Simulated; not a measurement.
**SrZrO3 (P4mm): what size, symmetry and threads cost in G0W0**

Aim: time one G0W0 calculation on SrZrO3 (P4mm) in larger cells, without symmetry and on fewer threads.

Program: an electronic-structure code. Level of theory: G0W0 on LDA, plane waves, PAW. Results are calculated unless marked as measured.

## 1. The structure

It takes space group P4mm (No. 99, tetragonal). The conventional cell has a = 4.177 Å, b = 4.177 Å, c = 4.275 Å, α = 90.00°, β = 90.00°, γ = 90.00°. Nearest to Sr lie 12 O at 2.68 to 3.34 Å. Zr has 6 O at 2.03 to 2.25 Å nearest. O has 2 Zr at 2.03 to 2.25 Å and 4 Sr at 2.97 Å nearest. O has 2 Zr at 2.10 Å and 4 Sr at 2.68 to 3.34 Å nearest. Farther neighbours and most contacts between anions are not listed.

The cell and positions are those that the Materials Project relaxed with its own functionals (PBE, PBE+U or r2SCAN), kept fixed. The default PAW set here is soft_2. Its files were made with PBE.

## 2. 5 atoms (1×1×1 cells), 2×2×2 mesh

Now the one-shot GW correction: screening in the RPA, then the self-energy of the levels asked for.

The input, input.yaml:

```yaml
crystal:
  lattice:
    - [4.176861, 0.0, 0.0]
    - [0.0, 4.176861, 0.0]
    - [0.0, 0.0, 4.274988]
  atoms:
    - { symbol: Sr, position: [0.5, 0.5, 0.558984] }
    - { symbol: Zr, position: [0.0, 0.0, 0.004599] }
    - { symbol: O, position: [0.0, 0.0, 0.479002] }
    - { symbol: O, position: [0.5, 0.0, 0.950708] }
    - { symbol: O, position: [0.0, 0.5, 0.950708] }
kpoints:
  mp_grid: { grid: [2, 2, 2] }
hamiltonian:
  xc: lda
scf:
  occupations: { method: fixed }
gw:
  n_empty_bands: 78
  ecut_chi: 60.0
  qp_bands: [v1, c1]
  qp_kpoints: band_edges
  screening: { model: contour_deformation }
```

Run with:

```console
$ dft run input.yaml --threads 16 --pin off --max-ram 36864MiB --backend cpu --events-out ev --progress --plain --runs-dir out
```

Numbers of over 12 decimals in the logs are rounded to 6 here.

What it wrote:

```text
Engine: dft, aarch64-unknown-linux-gnu
Pseudopotentials: kind: paw
Pseudopotential: Sr, paw, valence charge 10, recommended cutoff 420 eV (normal), Sr.paw
Pseudopotential: Zr, paw, valence charge 12, recommended cutoff 420 eV (normal), Zr.paw
Pseudopotential: O, paw, valence charge 6, recommended cutoff 420 eV (normal), O.paw
Functional definition: SPW92
  exchange = slater_x
  correlation = pw_c
Crystal: 5 atoms, lattice volume = 74.582 Å³
Basis set: ecut = 420 eV, 1407 PW (Γ)
Bands: 25, of which v1, the nominal top of the filled ones, is band 20 counted from 1 (19 counted from 0)
Symmetry: 8 space group operations
Space group: P4mm (ITA 99), of the structure as read, at distance tolerance 4.2e-5 Å
k-points: 6 of 8
Non-local potential: Sr, projectors of the file, l = 0: 3, l = 1: 2, l = 2: 2
Non-local potential: Zr, projectors of the file, l = 0: 3, l = 1: 2, l = 2: 2, l = 3: 2
Non-local potential: O, projectors of the file, l = 0: 2, l = 1: 2, l = 2: 1
PAW form: soft (Blöchl's): semilocal exchange-correlation on the pseudo side does not see the compensation charge
PAW frozen core: Sr, regenerated for the run's functional, and the local potential with it (the file was generated under x = pbe(κ = 0.804, μ = 0.219515), c = pbe(β = 0.066725))
PAW frozen core: Zr, regenerated for the run's functional, and the local potential with it (the file was generated under x = pbe(κ = 0.804, μ = 0.219515), c = pbe(β = 0.066725))
PAW frozen core: O, regenerated for the run's functional, and the local potential with it (the file was generated under x = pbe(κ = 0.804, μ = 0.219515), c = pbe(β = 0.066725))
PAW one-centre angular grid: Sr, 110 points (default); XC on 64 Gauss nodes
PAW one-centre angular grid: Zr, 590 points (default); XC on 64 Gauss nodes
PAW one-centre angular grid: O, 110 points (default); XC on 64 Gauss nodes
Initial density: superposition of atomic densities (neutral atoms: chi_scale 0, normalization atom), corrected by the library's trained network
Initial wavefunctions: pseudopotential atomic-orbital guess
Functional: x = slater, c = lda
SCF iter   1: F=—  HF=-9196.316983 eV  |F-HF|=—  |Δ(HF+E_count)|=         —  Δρ=1.44e-2  dr2=1.32e-1  ethr=1.77e-3  ⟨swp⟩=5.0  Hψ=678  notcnv=0  defer=11
preconditioner: auto → Resta (q_TF=auto, 2.459 Å⁻¹)  ε∞=3.7  [insulator: Δε(μ)=2.946 eV  Ē_g=15.826 eV  n_scr=18 (ndim 8)  ℏωp=25.8 eV  f_vac=0.007  ε∞_Penn≈3.7]
SCF iter   2: F=—  HF=-9196.289118 eV  |F-HF|=—  |Δ(HF+E_count)|=   2.79e-2  Δρ=5.62e-3  dr2=1.32e-2  ethr=3.29e-4  ⟨swp⟩=2.2  Hψ=276  notcnv=0  defer=16
SCF iter   3: F=—  HF=-9196.285728 eV  |F-HF|=—  |Δ(HF+E_count)|=   3.39e-3  Δρ=2.38e-3  dr2=3.09e-3  ethr=3.30e-5  ⟨swp⟩=2.3  Hψ=239  notcnv=0  defer=17
SCF iter   4: F=—  HF=-9196.284745 eV  |F-HF|=—  |Δ(HF+E_count)|=   9.84e-4  Δρ=5.20e-4  dr2=1.47e-4  ethr=7.71e-6  ⟨swp⟩=2.8  Hψ=215  notcnv=0  defer=16
SCF iter   5: F=—  HF=-9196.284714 eV  |F-HF|=—  |Δ(HF+E_count)|=   3.10e-5  Δρ=1.99e-4  dr2=2.69e-5  ethr=3.68e-7  ⟨swp⟩=2.0  Hψ=203  notcnv=0  defer=15
SCF iter   6: F=—  HF=-9196.284709 eV  |F-HF|=—  |Δ(HF+E_count)|=   4.62e-6  Δρ=5.01e-5  dr2=1.49e-6  ethr=6.73e-8  ⟨swp⟩=2.0  Hψ=219  notcnv=0  defer=11
SCF iter   7: F=-9196.284709 eV  HF=-9196.284709 eV  |F-HF|=2.34e-8  |Δ(HF+E_count)|=   1.12e-7  Δρ=1.18e-5  dr2=8.94e-8  ethr=2.50e-10  ⟨swp⟩=7.8  Hψ=781  notcnv=0
SCF 1 converged in 7 iterations: F = -9196.284709 eV  dr2 = 8.94e-8
[...]
NSCF: frozen V_eff on 6 k-points
G₀W₀ screening: q 1/6
[... further progress lines ...]
SCF converged after 7 iterations
Free energy (F): -9196.284709 eV
Harris-Foulkes:  -9196.284709 eV  (|F-HF|=2.34e-8)
Internal energy: -9196.284709 eV  (E = F + TS)
E sigma→0 (E₀):  -9196.284709 eV
Fermi energy:    8.051151 eV
--- Per-component energies (eV) ---
  E_band       = -207.314326
  E_kinetic    = 1100.868120
  E_local      = -2386.192124  (includes V_loc(G=0)·N_el)
  E_nonlocal   = 434.336519
  E_hartree    = 756.209512
  E_xc         = -550.987389
  E_vxc        = -633.952322  (∫ρ·V_xc dr)
  E_paw        = -5885.729966  (= ΣΔE_a)
  E_vpaw       = -234.805655  (= ΣTr[D̂ρ^β])
  E_aug_tail   = 0.007523  (compensation charges beyond the density's cutoff)
  E_ewald      = -2665.752204
  E_core_change = 0.955301  (= ΣΔE_core)
  E_smearing   = -0.000000  (= −TS)
  E_closure    = 0.000000  (closes the sum)
  Σ components = -9196.284709   (vs F -9196.284709, Δ=0.00e0)
--- Band table (eV; the first three rows and the last of 6) ---
  k-point 0: bands = [... 16 lower, 7.0482, 7.4771, 7.4771, 7.7115, 11.1438, 11.7449, 11.7449, 12.0620, ... 1 higher]
  k-point 1: bands = [... 16 lower, 6.3607, 6.3607, 7.5902, 7.5902, 11.4551, 13.6730, 13.6730, 14.4619, ... 1 higher]
  k-point 2: bands = [... 16 lower, 6.3030, 6.6386, 7.2893, 7.5964, 11.9795, 13.0793, 13.3208, 14.3480, ... 1 higher]
  k-point 5: bands = [... 16 lower, 4.9052, 7.8705, 8.0388, 8.0388, 14.1021, 14.1021, 14.2686, 14.2993, ... 1 higher]
--- G₀W₀: contour deformation, 6 samples at zero and on the imaginary axis and 1 off it, 8 q-points, 78 empty bands' worth ---
  eigenvalues of the whole cell's RPA ε∞ on this k-mesh (on a slab, of 1 + 4πα/V) = 5.2852, 5.2852, 5.3638; static W/v taken at q = 0 is 0.188297
  gw.qp_kpoints: band_edges: 6 of 6 stored k-points solved, in 1 pass; an edge of the gap read off the rows below is read off those points alone
    ik  band        ε_KS         Σx   Σc(E_QP)       V_xc       Z   E_QP_lin       E_QP  E_QP is
     0    20      7.7115   -26.8924     5.2733   -21.4559  0.7451     7.5478     7.5482  root
     0    21     11.1438    -9.3043    -4.8649   -15.7242  0.8007    12.7350    12.6988  root
     1    20      7.5902   -26.5630     5.1261   -21.2861  0.7455     7.4389     7.4393  root
     1    21     11.4551    -9.7626    -5.0211   -16.3954  0.7955    13.1088    13.0667  root
     2    20      7.5964   -26.8606     5.2944   -21.3803  0.7446     7.4100     7.4106  root
     2    21     11.9795   -10.5921    -4.7916   -17.0082  0.7927    13.6452    13.6040  root
     3    20      8.0512   -25.3743     4.7992   -20.4625  0.7453     7.9385     7.9387  root
     3    21     13.4643   -12.5763    -4.9610   -19.3055  0.7650    15.2992    15.2326  root
     4    20      7.8232   -25.3781     4.8644   -20.4017  0.7441     7.7110     7.7113  root
     4    21     13.4377   -12.7017    -4.7464   -19.2304  0.7717    15.2802    15.2199  root
     5    20      8.0388   -25.3909     4.8193   -20.4588  0.7450     7.9258     7.9261  root
     5    21     14.1021    -8.1570    -4.5226   -14.1765  0.8039    15.6338    15.5991  root
```

Elapsed: 0.97 s, on 16 threads of Arm Neoverse V2, shared host; peak memory 0.43 GiB; 7.8 s of CPU time.

This step gave:

- bands summed: 98
- RPA ε∞ on this mesh (eigenvalues): 5.285, 5.285, 5.364
- plane waves in the screening matrix: 81
- q-points in the mesh: 8
- G0W0 gap on the mesh: 4.760 eV
- k of the valence top: 0, -0.5, -0.5
- k of the conduction bottom: 0, 0, 0
- starting gap on the mesh: 3.093 eV
- Z at the valence top: 0.7453
- Z at the conduction bottom: 0.8007
- least direct G0W0 gap on the computed points: 5.151 eV

The gap on the mesh goes from 3.09 eV to 4.76 eV, a correction of +1.67 eV. Between the two edge states, bare exchange in place of the xc potential would open the gap by 11.33 eV, and correlation takes back 9.66 eV.

## 3. No symmetry, 2×2×2 mesh

input.yaml: that of step 2 with these lines changed.

```diff
@@ -11,2 +11,3 @@
     - { symbol: O, position: [0.0, 0.5, 0.950708] }
+  symmetry: { detect: false }
 kpoints:
```

What it wrote:

```text
[...]
Crystal: 5 atoms, lattice volume = 74.582 Å³
Basis set: ecut = 420 eV, 1407 PW (Γ)
Bands: 25, of which v1, the nominal top of the filled ones, is band 20 counted from 1 (19 counted from 0)
Symmetry: 1 space group operations
k-points: 8
[...]
SCF iter   1: F=—  HF=-9196.317275 eV  |F-HF|=—  |Δ(HF+E_count)|=         —  Δρ=1.44e-2  dr2=1.33e-1  ethr=1.77e-3  ⟨swp⟩=5.0  Hψ=911  notcnv=0  defer=15
[...]
3    21     13.4643   -12.5763    -4.9610   -19.3055  0.7650    15.2992    15.2325  root
[...]
6    20      7.8232   -25.3781     4.8644   -20.4017  0.7441     7.7110     7.7113  root
     6    21     13.4377   -12.7017    -4.7464   -19.2304  0.7717    15.2801    15.2199  root
     7    20      8.0387   -25.3909     4.8193   -20.4588  0.7450     7.9258     7.9261  root
     7    21     14.1020    -8.1570    -4.5226   -14.1766  0.8039    15.6338    15.5990  root
[key lines of the parts left out:]
SCF converged after 7 iterations
Free energy (F): -9196.284709 eV
Fermi energy:    8.051123 eV
```

The job ended after 1.2 s (16 threads; peak memory 0.48 GiB; 11 s of CPU time).

This step gave:

```
bands summed                                 : 98
RPA ε∞ on this mesh (eigenvalues)            : 5.285, 5.285, 5.364
plane waves in the screening matrix          : 81
G0W0 gap on the mesh                         : 4.760 eV
k of the valence top                         : 0, -0.5, -0.5
k of the conduction bottom                   : 0, 0, 0
starting gap on the mesh                     : 3.093 eV
least direct G0W0 gap on the computed points : 5.151 eV
```

Against the run with 2×2×2 mesh, 78 empty bands, screening to 60 eV, the gap moves by +0.000 eV.

## 4. 1 thread, 2×2×2 mesh

input.yaml: that of step 3 with these lines changed.

```diff
@@ -11,3 +11,2 @@
     - { symbol: O, position: [0.0, 0.5, 0.950708] }
-  symmetry: { detect: false }
 kpoints:
```

Run with:

```console
$ dft run input.yaml --threads 1 --pin off --max-ram 36864MiB --backend cpu --events-out ev --progress --plain --runs-dir out
```

What it wrote:

```text
[...]
Crystal: 5 atoms, lattice volume = 74.582 Å³
Basis set: ecut = 420 eV, 1407 PW (Γ)
Bands: 25, of which v1, the nominal top of the filled ones, is band 20 counted from 1 (19 counted from 0)
Symmetry: 8 space group operations
[...]
k-points: 6 of 8
[...]
3    20      8.0512   -25.3743     4.7992   -20.4625  0.7453     7.9385     7.9387  root
     3    21     13.4643   -12.5763    -4.9610   -19.3055  0.7650    15.2992    15.2326  root
     4    20      7.8232   -25.3781     4.8644   -20.4017  0.7441     7.7110     7.7113  root
     4    21     13.4377   -12.7017    -4.7464   -19.2304  0.7717    15.2802    15.2199  root
     5    20      8.0388   -25.3909     4.8193   -20.4588  0.7450     7.9258     7.9261  root
     5    21     14.1021    -8.1570    -4.5226   -14.1765  0.8039    15.6338    15.5991  root
[key lines of the parts left out:]
SCF converged after 7 iterations
Free energy (F): -9196.284709 eV
Fermi energy:    8.051151 eV
```

Wall time 4.8 s (1 thread); peak memory 0.3 GiB.

(Unchanged from step 3.)

Against the run with 2×2×2 mesh, 78 empty bands, screening to 60 eV, the gap moves by +0.000 eV.

## 5. 2 threads, 2×2×2 mesh

input.yaml is that of step 4.

Run with:

```console
$ dft run input.yaml --threads 2 --pin off --max-ram 36864MiB --backend cpu --events-out ev --progress --plain --runs-dir out
```

What it wrote:

```text
[...]
Crystal: 5 atoms, lattice volume = 74.582 Å³
Basis set: ecut = 420 eV, 1407 PW (Γ)
Bands: 25, of which v1, the nominal top of the filled ones, is band 20 counted from 1 (19 counted from 0)
Symmetry: 8 space group operations
[...]
k-points: 6 of 8
[...]
3    20      8.0512   -25.3743     4.7992   -20.4625  0.7453     7.9385     7.9387  root
     3    21     13.4643   -12.5763    -4.9610   -19.3055  0.7650    15.2992    15.2326  root
     4    20      7.8232   -25.3781     4.8644   -20.4017  0.7441     7.7110     7.7113  root
     4    21     13.4377   -12.7017    -4.7464   -19.2304  0.7717    15.2802    15.2199  root
     5    20      8.0388   -25.3909     4.8193   -20.4588  0.7450     7.9258     7.9261  root
     5    21     14.1021    -8.1570    -4.5226   -14.1765  0.8039    15.6338    15.5991  root
[key lines of the parts left out:]
SCF converged after 7 iterations
Free energy (F): -9196.284709 eV
Fermi energy:    8.051151 eV
```

It took 2.6 s on 2 threads; peak memory 0.32 GiB.

Numbers from this step:

- bands summed: 98
- RPA ε∞ on this mesh (eigenvalues): 5.285, 5.285, 5.364
- plane waves in the screening matrix: 81
- G0W0 gap on the mesh: 4.760 eV
- k of the valence top: 0, -0.5, -0.5
- k of the conduction bottom: 0, 0, 0
- starting gap on the mesh: 3.093 eV
- least direct G0W0 gap on the computed points: 5.151 eV

Against the run with 2×2×2 mesh, 78 empty bands, screening to 60 eV, the gap moves by +0.000 eV.

## 6. 4 threads, 2×2×2 mesh

input.yaml is that of step 5.

Run with:

```console
$ dft run input.yaml --threads 4 --pin off --max-ram 36864MiB --backend cpu --events-out ev --progress --plain --runs-dir out
```

What it wrote:

```text
[...]
Crystal: 5 atoms, lattice volume = 74.582 Å³
Basis set: ecut = 420 eV, 1407 PW (Γ)
Bands: 25, of which v1, the nominal top of the filled ones, is band 20 counted from 1 (19 counted from 0)
Symmetry: 8 space group operations
[...]
k-points: 6 of 8
[...]
3    20      8.0512   -25.3743     4.7992   -20.4625  0.7453     7.9385     7.9387  root
     3    21     13.4643   -12.5763    -4.9610   -19.3055  0.7650    15.2992    15.2326  root
     4    20      7.8232   -25.3781     4.8644   -20.4017  0.7441     7.7110     7.7113  root
     4    21     13.4377   -12.7017    -4.7464   -19.2304  0.7717    15.2802    15.2199  root
     5    20      8.0388   -25.3909     4.8193   -20.4588  0.7450     7.9258     7.9261  root
     5    21     14.1021    -8.1570    -4.5226   -14.1765  0.8039    15.6338    15.5991  root
[key lines of the parts left out:]
SCF converged after 7 iterations
Free energy (F): -9196.284709 eV
Fermi energy:    8.051151 eV
```

Run time: 1.7 s. Hardware: 4 threads; peak memory 0.38 GiB.

(Unchanged from step 3.)

Against the run with 2×2×2 mesh, 78 empty bands, screening to 60 eV, the gap moves by +0.000 eV.

## 7. 8 threads, 2×2×2 mesh

input.yaml is that of step 6.

Run with:

```console
$ dft run input.yaml --threads 8 --pin off --max-ram 36864MiB --backend cpu --events-out ev --progress --plain --runs-dir out
```

What it wrote:

```text
[...]
Crystal: 5 atoms, lattice volume = 74.582 Å³
Basis set: ecut = 420 eV, 1407 PW (Γ)
Bands: 25, of which v1, the nominal top of the filled ones, is band 20 counted from 1 (19 counted from 0)
Symmetry: 8 space group operations
[...]
k-points: 6 of 8
[...]
3    20      8.0512   -25.3743     4.7992   -20.4625  0.7453     7.9385     7.9387  root
     3    21     13.4643   -12.5763    -4.9610   -19.3055  0.7650    15.2992    15.2326  root
     4    20      7.8232   -25.3781     4.8644   -20.4017  0.7441     7.7110     7.7113  root
     4    21     13.4377   -12.7017    -4.7464   -19.2304  0.7717    15.2802    15.2199  root
     5    20      8.0388   -25.3909     4.8193   -20.4588  0.7450     7.9258     7.9261  root
     5    21     14.1021    -8.1570    -4.5226   -14.1765  0.8039    15.6338    15.5991  root
[key lines of the parts left out:]
SCF converged after 7 iterations
Free energy (F): -9196.284709 eV
Fermi energy:    8.051151 eV
```

Run time: 1.1 s. Hardware: 8 threads; peak memory 0.43 GiB.

(Unchanged from step 3.)

Against the run with 2×2×2 mesh, 78 empty bands, screening to 60 eV, the gap moves by +0.000 eV.

## 8. 10 atoms (2×1×1 cells), 1×2×2 mesh

The input, input.yaml:

```yaml
crystal:
  lattice:
    - [8.353722, 0.0, 0.0]
    - [0.0, 4.176861, 0.0]
    - [0.0, 0.0, 4.274988]
  atoms:
    - { symbol: Sr, position: [0.25, 0.5, 0.558984] }
    - { symbol: Zr, position: [0.0, 0.0, 0.004599] }
    - { symbol: O, position: [0.0, 0.0, 0.479002] }
    - { symbol: O, position: [0.25, 0.0, 0.950708] }
    - { symbol: O, position: [0.0, 0.5, 0.950708] }
    - { symbol: Sr, position: [0.75, 0.5, 0.558984] }
    - { symbol: Zr, position: [0.5, 0.0, 0.004599] }
    - { symbol: O, position: [0.5, 0.0, 0.479002] }
    - { symbol: O, position: [0.75, 0.0, 0.950708] }
    - { symbol: O, position: [0.5, 0.5, 0.950708] }
kpoints:
  mp_grid: { grid: [1, 2, 2] }
hamiltonian:
  xc: lda
scf:
  occupations: { method: fixed }
gw:
  n_empty_bands: 156
  ecut_chi: 60.0
  qp_bands: [v1, c1]
  qp_kpoints: band_edges
  screening: { model: contour_deformation }
```

Run with:

```console
$ dft run input.yaml --threads 16 --pin off --max-ram 36864MiB --backend cpu --events-out ev --progress --plain --runs-dir out
```

What it wrote:

```text
[...]
Crystal: 10 atoms, lattice volume = 149.164 Å³
Basis set: ecut = 420 eV, 2857 PW (Γ)
Bands: 50, of which v1, the nominal top of the filled ones, is band 40 counted from 1 (39 counted from 0)
Symmetry: 8 space group operations
[...]
k-points: 4
[...]
1    40      8.0511   -25.3743     4.8004   -20.4625  0.7453     7.9396     7.9398  root
     1    41     11.4550    -9.7626    -5.0208   -16.3953  0.7955    13.1090    13.0669  root
     2    40      7.8231   -25.3781     4.8649   -20.4017  0.7441     7.7113     7.7116  root
     2    41     11.9794   -10.5922    -4.7917   -17.0082  0.7927    13.6451    13.6038  root
     3    40      8.0511   -25.3744     4.8005   -20.4625  0.7453     7.9396     7.9398  root
     3    41     13.4642   -12.5763    -4.9593   -19.3055  0.7651    15.3009    15.2340  root
[key lines of the parts left out:]
SCF converged after 8 iterations
Free energy (F): -18392.569418 eV
Fermi energy:    8.051116 eV
```

The job ended after 2.4 s (16 threads; peak memory 0.78 GiB; 23 s of CPU time).

This step gave:

```yaml
bands_summed: 196
rpa_eps_infinity_on_this_mesh_eigenvalues: 5.285, 5.285, 5.364
plane_waves_in_the_screening_matrix: 151
g0w0_gap_on_the_mesh: 4.759 eV
k_of_the_valence_top: 0, -0.5, -0.5
k_of_the_conduction_bottom: 0, 0, 0
starting_gap_on_the_mesh: 3.093 eV
least_direct_g0w0_gap_on_the_computed_points: 5.127 eV
```

The gap on the mesh goes from 3.09 eV to 4.76 eV, a correction of +1.67 eV. Between the two edge states, bare exchange in place of the xc potential would open the gap by 11.33 eV, and correlation takes back 9.67 eV.

(Part 1 of 2 ends here.)

[Paths, hosts, dates, memory and timing lines, banners, echoed tables and standing remarks are left out of the program output.]

[Logs are printed without paths, hosts, clocks, repeated set-up lines and the standing remarks that a program may print on its own settings, such as how far it seeks lower states.]

[Runs of the session that timed out or met a known fault of the program may be left out.]

[Cells called generated may have been cut or substituted from an entry of the Crystallography Open Database or the Materials Project.]

[Hosts, paths, dates, database ids (printed as entryN), source tags and the programs' standing remarks are cut or masked in the printed files.]
